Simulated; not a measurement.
# AlN (F-43m): F_N, q = 0, part 2 of 2

Aim: the structure, spin and electronic states of F_N in AlN (F-43m) with charge 0. The model is a cell of 54 host atoms with 1 N taken out and 1 F put in.

Plane-wave PAW DFT, r2SCAN; relaxation and single points of a defect supercell.

So far: Set-up; Relaxing the atoms, r2SCAN.

### 2. Relaxing the atoms, r2SCAN (continued)

Level of this step: plane-wave PAW DFT, r2SCAN; relaxation of all atoms of a defect supercell; PAW set soft_1.

Relaxation path:

```
step  energy less that of the first step (eV)  largest force component (eV/Å)
   1                                   0.0000                          2.8199
   2                                  -1.6149                          1.4866
   3                                  -2.3471                          1.0337
   4                                  -2.7682                          1.0308
   5                                  -3.0349                          0.3898
   6                                  -3.1132                          0.7798
   7                                  -3.1361                          0.2945
   8                                  -3.1737                          0.2668
   9                                  -3.2631                          0.4752
  10                                  -3.3803                          0.5158
  11                                  -3.4678                          0.1168
  12                                  -3.4682                          0.1269
  13                                  -3.4453                          0.3600
  14                                  -3.4667                          0.1842
  15                                  -3.4735                          0.0281
  16                                  -3.4739                          0.0152
```

Relaxation steps 13, 14 were tried and not accepted.

The atoms that moved most (Å, from the sites as typed, ahead of the random displacement):

```csv
atom,dx,dy,dz,length
F28,-0.024,-1.112,-0.019,1.112
Al27,-0.148,-0.176,-0.148,0.273
Al33,0.118,-0.121,0.118,0.206
Al45,0.086,0.096,-0.072,0.147
Al29,-0.072,0.095,0.085,0.146
N26,-0.079,-0.027,-0.012,0.084
N10,-0.011,-0.026,-0.078,0.083
N44,0.048,0.039,-0.048,0.078
```

The largest force component ends at 0.0152 eV/Å, within the tolerance of 0.02 eV/Å. The energy fell by 3.47 eV, counted from the randomly displaced start.

Neighbours of F28 at the end:

```csv
atom,distance (Å)
Al27,1.731
Al33,1.745
N26,2.495
N10,2.499
N32,2.516
N16,2.520
Al31,2.640
Al15,2.644
```

### 3. Levels and charges at this geometry

The relaxed structure is kept and the sampling changed to a 2×2×2 shifted mesh. This run also reports how far each state near the gap is spread.

The sampling is now a 2×2×2 shifted mesh.

q0.point/input.yaml

```yaml
crystal:
  checkpoint: "../q0.relax.run"
  host: checkpoint
basis:
  ecutwfc: 500
  xc_grid: 2
hamiltonian:
  xc: r2scan
  pseudopotentials: { kind: paw, paw: { folder: soft_1 } }
kpoints:
  mp_grid: { grid: [2, 2, 2], shift: [0.5, 0.5, 0.5] }
scf:
  occupations: { method: fermi_dirac, width: 0.01 }
  max_iter: 80
output:
  forces: true
  eigenvalues: true
  charged_corrections:
    epsilon: 4.64
    static_epsilon: 8.51
    defect_position: [0.416667, 0.416667, 0.416667]
  eigenstates: { localisation: true }
  populations: true
  band_densities: [{ bands: [v1, v1] }, { bands: [c1, c1] }]
  write_density: true
  write_potential: true
  volumetric_format: npy
  elf: true
checkpoint:
  read: "../q0.relax.run"
  write: "../q0.point.run"
  compress: false
  write_wavefunctions: false
  write_every: 100000
```

Started as:

```sh
> dft run input.yaml --threads 4 --pin off --max-ram 7536MiB --backend cpu --events-out ev --progress --plain --runs-dir out
```

Numbers of over 12 decimals in the logs are rounded to 6 here.

What it wrote:

```text
[...]
crystal.checkpoint: the structure is that of <dir>, a `relax` run, at its step 16: its result, under r2scan at a charge of 0 e; 54 atoms read, 0 with a starting moment; crystal.structure_sha256 for this input is
[...]
Crystal: 54 atoms, lattice volume = 563.102 Å³
Basis set: ecut = 500 eV, 14331 PW (Γ), exchange–correlation on 144×144×144 points (8 copies of the dense FFT grid, shifted against one another)
Bands: 163, of which v1, the nominal top of the filled ones, is band 109 counted from 1 (108 counted from 0)
Symmetry: 1 space group operations
[...]
k-points: 4 of 8 (time reversal used)
[...]
Stability of the state it starts from, as read at its close in the unpolarized treatment: not read negative (Ritz values of 1 − χ₀K, real part plus size of imaginary part, from 1.1 to 1.9, by its mixing steps under no symmetry)
[...]
SCF iter   7: F=-25487.541984 eV  HF=-25487.541984 eV  |F-HF|=6.69e-9  |Δ(HF+E_count)|=   8.28e-9  Δρ=1.80e-6  dr2=1.87e-8  dr2_τ=2.21e-9  ethr=4.59e-11  ⟨swp⟩=14.2  Hψ=4228  notcnv=0
SCF 1 converged in 7 iterations: F = -25487.541984 eV  dr2 = 1.87e-8
[...]
SCF converged after 7 iterations
Free energy (F): -25487.541984 eV
[...]
Internal energy: -25487.541984 eV  (E = F + TS)
E sigma→0 (E₀):  -25487.541984 eV
Fermi energy:    10.102209 eV
[...]
--- Forces (eV/Å), atoms counted from 1 ---
  atom   1  Al     0.03599386     0.04236474     0.03510416
  atom   2  N     -0.02580776    -0.03567433    -0.02619261
  [... 9 atoms left out ...]
  atom  12  N     -0.01248492    -0.01714852    -0.04359119
  [... 9 atoms left out ...]
  atom  22  N     -0.05037829    -0.00921779    -0.05110390
  [... 1 atom left out ...]
  atom  24  N      0.01374451    -0.04633112    -0.13804337
  [... 2 atoms left out ...]
  atom  27  Al    -0.00195104     0.02996781     0.00772189
  atom  28  F      0.07271243     0.09483596     0.05861842
  atom  29  Al    -0.13556363     0.05673737     0.11736632
  [... 3 atoms left out ...]
  atom  33  Al     0.03895297    -0.04726705     0.05056129
  atom  34  N     -0.09548251    -0.00731521    -0.09494356
  [... 9 atoms left out ...]
  atom  44  N     -0.04648959    -0.01459289    -0.01112029
  atom  45  Al     0.11552113     0.04901175    -0.13678197
  [... 9 atoms left out ...]
  max |Σ_I F_I| component: 1.36e-2 eV/Å
--- Band table (eV) ---
[...]
[... further k-points left out ...]
--- Löwdin populations: 54 sites ---
  site symbol       q [e]
     0     Al      1.8889
     1      N      6.0462
  [... 9 atoms left out ...]
    11      N      6.0172
  [... 9 atoms left out ...]
    21      N      6.0402
  [... 1 atom left out ...]
    23      N      6.0494
  [... 2 atoms left out ...]
    26     Al      1.8214
    27      F      7.4709
    28     Al      2.2350
  [... 3 atoms left out ...]
    32     Al      1.8428
    33      N      6.0401
  [... 9 atoms left out ...]
    43      N      6.0172
    44     Al      2.2338
  [... 9 atoms left out ...]
  spilling = 0.007956 (of n_electrons = 218.000000)
--- Band densities, each state counted as filled ---
  window                                       electrons  max residual (eV)  cut levels
  bands: [v1, v1]                               2.000000             2.5e-9           0
  bands: [c1, c1]                               2.000000             1.8e-4           0
```

Elapsed: 36 s, on 4 threads of Arm Neoverse V2, shared host; peak memory 2.5 GiB.

Reading the cycles: dr2 is the Hartree energy of the density residual (eV), the measure of convergence; HF is the Harris–Foulkes estimate of the energy, which meets the free energy F at convergence.

Under r2SCAN at a 2×2×2 shifted mesh the largest force component on this structure is 0.14 eV/Å, so it isn't at rest in these settings.

From eigenstates.tsv, first k-point; energies on the run's zero. The participation number counts the atoms that a state is spread over, of 54; bands count from 0.

| spin | band | energy (eV) | occupation | participation | largest share on | share |
| --- | --- | --- | --- | --- | --- | --- |
| both | 103 | 6.348 | 2.00 | 28.9 | N40 | 0.06 |
| both | 104 | 6.386 | 2.00 | 31.2 | N26 | 0.05 |
| both | 105 | 6.403 | 2.00 | 32.0 | N54 | 0.06 |
| both | 106 | 6.588 | 2.00 | 30.3 | N52 | 0.06 |
| both | 107 | 6.616 | 2.00 | 28.6 | N54 | 0.06 |
| both | 108 | 9.014 | 2.00 | 7.6 | Al29 | 0.23 |
| both | 109 | 11.562 | 0.00 | 43.2 | Al27 | 0.06 |
| both | 110 | 11.797 | 0.00 | 45.0 | Al29 | 0.04 |
| both | 111 | 11.880 | 0.00 | 50.3 | Al21 | 0.03 |
| both | 112 | 11.958 | 0.00 | 44.5 | Al27 | 0.05 |
| both | 113 | 12.287 | 0.00 | 41.0 | Al33 | 0.07 |

Under r2SCAN at the first k-point of a 2×2×2 shifted mesh, the highest filled state is spread over 8 of 54 atoms, and the lowest empty one, 2.55 eV above it, is spread over 43 of 54 atoms.

Löwdin populations of the atoms near the centre, and their excess over far atoms of the same element, which can also hold differences between inequivalent host sites (the log counts sites from 0):

```
atom  distance from the centre (Å)  electrons  excess
 F28                          1.11      7.471       -
Al29                          1.86      2.235   0.344
Al45                          1.86      2.234   0.343
Al33                          2.10      1.843  -0.048
Al27                          2.16      1.821  -0.070
 N44                          3.02      6.017  -0.030
 N12                          3.02      6.017  -0.030
 N22                          3.09      6.040  -0.007
```

Smooth density of the highest filled band in the ac plane at fractional y = 0.417, through the centre, with atoms of N within 0.45 Å of it.

Values in Å⁻³, 13 rows by 16 columns, each cell a mean:
```
0.00 0.00 0.00 0.00 0.00 0.01 0.00 0.00 0.00 0.00 0.00 0.00 0.00 0.00 0.01 0.00
0.01 0.00 0.00 0.00 0.00 0.01 0.02 0.01 0.00 0.00 0.00 0.00 0.00 0.00 0.00 0.01
0.02 0.01 0.00 0.00 0.00 0.01 0.05 0.03 0.00 0.00 0.00 0.00 0.00 0.00 0.00 0.00
0.00 0.02 0.03 0.00 0.00 0.01 0.09 0.06 0.00 0.00 0.00 0.00 0.00 0.00 0.00 0.00
0.00 0.00 0.01 0.00 0.01 0.01 0.01 0.02 0.01 0.00 0.00 0.00 0.00 0.00 0.00 0.00
0.00 0.00 0.00 0.00 0.03 0.08 0.11 0.06 0.02 0.00 0.00 0.00 0.00 0.00 0.00 0.00
0.00 0.00 0.00 0.00 0.01 0.05 0.12 0.15 0.09 0.02 0.01 0.03 0.01 0.01 0.00 0.00
0.01 0.01 0.01 0.00 0.00 0.01 0.03 0.10 0.15 0.07 0.01 0.10 0.06 0.05 0.01 0.00
0.00 0.00 0.00 0.00 0.00 0.01 0.01 0.02 0.08 0.07 0.01 0.01 0.01 0.01 0.01 0.00
0.00 0.00 0.00 0.00 0.00 0.00 0.00 0.00 0.02 0.02 0.01 0.00 0.00 0.00 0.00 0.00
0.00 0.00 0.00 0.00 0.00 0.00 0.00 0.00 0.00 0.00 0.00 0.01 0.00 0.00 0.00 0.00
0.00 0.00 0.00 0.00 0.00 0.00 0.01 0.01 0.00 0.00 0.01 0.03 0.01 0.00 0.00 0.00
0.00 0.00 0.00 0.00 0.00 0.00 0.01 0.01 0.00 0.00 0.00 0.00 0.02 0.01 0.00 0.00
```
Columns run along a (9.3 Å), rows up along c (9.3 Å). Atoms in or near the plane, at fractional coordinates: N at (0.08, 0.08), N at (0.08, 0.42), N at (0.09, 0.75), N at (0.42, 0.08), N at (0.42, 0.75), N at (0.75, 0.09), N at (0.75, 0.42), N at (0.75, 0.75).

Smooth density of the lowest empty band in the ac plane at fractional y = 0.417, through the centre, with atoms of N within 0.45 Å of it.

Values in units of 1e-2 Å⁻³, 13 rows by 16 columns, each cell a mean:
```
0.5 0.2 0.1 0.2 0.3 0.3 0.2 0.1 0.1 0.4 0.4 0.2 0.1 0.1 0.2 0.5
0.2 0.2 0.1 0.1 0.2 0.2 0.1 0.1 0.1 0.1 0.1 0.1 0.1 0.1 0.2 0.2
0.2 0.3 0.2 0.1 0.1 0.2 0.5 0.3 0.1 0.1 0.1 0.5 0.7 0.1 0.1 0.1
0.2 0.8 0.8 0.2 0.2 0.3 1.4 1.0 0.1 0.1 0.1 0.4 0.8 0.3 0.1 0.2
0.3 0.1 0.2 0.1 0.3 0.4 0.2 0.2 0.1 0.2 0.3 0.2 0.1 0.1 0.2 0.4
0.4 0.1 0.1 0.2 0.3 0.5 0.6 0.4 0.3 0.2 0.1 0.1 0.1 0.1 0.1 0.3
0.3 0.3 0.1 0.2 0.2 0.2 0.5 0.6 0.5 0.2 0.2 0.5 0.2 0.1 0.1 0.1
0.5 1.3 0.8 0.2 0.1 0.1 0.1 0.4 0.6 0.4 0.2 1.4 0.9 0.2 0.1 0.2
0.3 0.3 0.4 0.2 0.1 0.1 0.1 0.1 0.4 0.5 0.3 0.3 0.3 0.1 0.2 0.3
0.2 0.2 0.2 0.3 0.2 0.1 0.1 0.1 0.2 0.3 0.3 0.2 0.1 0.1 0.2 0.3
0.2 0.1 0.3 0.4 0.3 0.3 0.4 0.1 0.2 0.2 0.2 0.4 0.2 0.1 0.1 0.1
0.3 0.6 0.2 0.2 0.2 0.3 1.4 0.6 0.1 0.1 0.2 1.0 0.6 0.1 0.1 0.1
0.3 0.4 0.4 0.2 0.2 0.3 0.5 0.4 0.3 0.4 0.2 0.2 0.4 0.1 0.3 0.5
```
Columns run along a (9.3 Å), rows up along c (9.3 Å). Atoms in or near the plane, at fractional coordinates: N at (0.08, 0.08), N at (0.08, 0.42), N at (0.09, 0.75), N at (0.42, 0.08), N at (0.42, 0.75), N at (0.75, 0.09), N at (0.75, 0.42), N at (0.75, 0.75).

ELF in the ac plane at fractional y = 0.417, through the centre, with atoms of N within 0.45 Å of it. It is the smooth field of the valence electrons, not physical close to the nuclei.

Values, 13 rows by 16 columns, each cell a mean:
```
0.22 0.45 0.53 0.46 0.14 0.17 0.42 0.57 0.55 0.25 0.13 0.28 0.42 0.47 0.34 0.10
0.73 0.53 0.18 0.07 0.33 0.73 0.64 0.29 0.09 0.18 0.64 0.74 0.45 0.13 0.10 0.47
0.77 0.62 0.67 0.24 0.36 0.77 0.59 0.68 0.42 0.21 0.70 0.67 0.62 0.58 0.17 0.52
0.80 0.46 0.67 0.71 0.27 0.68 0.63 0.58 0.81 0.35 0.53 0.75 0.48 0.81 0.54 0.32
0.36 0.68 0.72 0.72 0.34 0.20 0.55 0.65 0.66 0.35 0.10 0.45 0.66 0.69 0.52 0.08
0.54 0.32 0.20 0.21 0.25 0.46 0.62 0.42 0.17 0.15 0.49 0.54 0.28 0.13 0.13 0.39
0.79 0.73 0.45 0.08 0.12 0.25 0.63 0.88 0.58 0.26 0.69 0.77 0.71 0.39 0.15 0.66
0.72 0.33 0.75 0.33 0.38 0.60 0.30 0.47 0.86 0.46 0.62 0.65 0.38 0.78 0.37 0.54
0.61 0.74 0.79 0.59 0.24 0.69 0.70 0.25 0.45 0.36 0.21 0.64 0.74 0.79 0.59 0.14
0.31 0.29 0.34 0.29 0.12 0.24 0.32 0.19 0.09 0.30 0.45 0.36 0.27 0.30 0.22 0.21
0.83 0.70 0.31 0.09 0.44 0.76 0.65 0.35 0.09 0.32 0.75 0.80 0.61 0.20 0.11 0.59
0.73 0.39 0.72 0.37 0.37 0.76 0.49 0.66 0.52 0.26 0.73 0.53 0.49 0.70 0.25 0.56
0.77 0.66 0.77 0.74 0.22 0.64 0.71 0.66 0.81 0.35 0.42 0.79 0.69 0.82 0.56 0.25
```
Columns run along a (9.3 Å), rows up along c (9.3 Å). Atoms in or near the plane, at fractional coordinates: N at (0.08, 0.08), N at (0.08, 0.42), N at (0.09, 0.75), N at (0.42, 0.08), N at (0.42, 0.75), N at (0.75, 0.09), N at (0.75, 0.42), N at (0.75, 0.75).

From the caveats of place-levels on the r2SCAN run of this state at a 2×2×2 shifted mesh, each cut to its opening words:

- charge 0: its alignment with the host at atomic sites is doubtful: the mean over the far sites moves by +0.0556 eV from their farther parts to their nearer, more than [...]

### 4. What came out

```json
{
 "charge": "0",
 "total moment": "none, the run has no spin polarisation",
 "energy gained in the first finished relaxation of this state as set up": "3.47 eV, from the randomly displaced start",
 "largest displacement from the ideal sites": "1.11 Å",
 "neighbours of F28": "Al 1.73, Al 1.74, N 2.49, N 2.50, N 2.52, N 2.52 Å",
 "move of F28 off its site": "1.11 Å",
 "highest filled state at the first k-point": "spread over 8 of 54 atoms",
 "lowest empty state at the first k-point": "2.55 eV above it, spread over 43 of 54 atoms"
}
```

At charge 0 the cell relaxes by 3.47 eV from its start (a figure that depends in part on that start) in its first finished relaxation; after the last one (r2SCAN) atoms stand up to 1.11 Å from the ideal sites; at the first k-point the highest filled state is spread over 8 of 54 atoms and the lowest empty one lies 2.55 eV above it. place-levels (r2SCAN) holds charge 0 at 0 μB, and puts (+1/0) at 3.25 eV and (0/−1) at 4.44 eV above the valence top, with a gap of 3.92 eV. The energy fell by 3.474 eV from the randomly displaced start; against the sites as typed, F28 ends farthest off, by 1.11 Å. F28 ends 1.11 Å from where it was put, so the defect's name tells the start alone. Limits: r2SCAN makes the gap too small and tends to spread out bound carriers; force components of up to 0.14 eV/Å remain in a run at the final settings.

[Logs are printed without paths, hosts, clocks, repeated set-up lines and the standing remarks that a program may print on its own settings, such as how far it seeks lower states.]

[Hosts, paths, dates, database ids (printed as entryN), source tags and the programs' standing remarks are cut or masked in the printed files.]

[A defect's name tells the site on which it was built; relaxed atoms can leave that site.]

[For some hosts the program warned that the k-mesh of the response run may be too coarse for force constants and the static dielectric constant; such warnings are not shown here.]
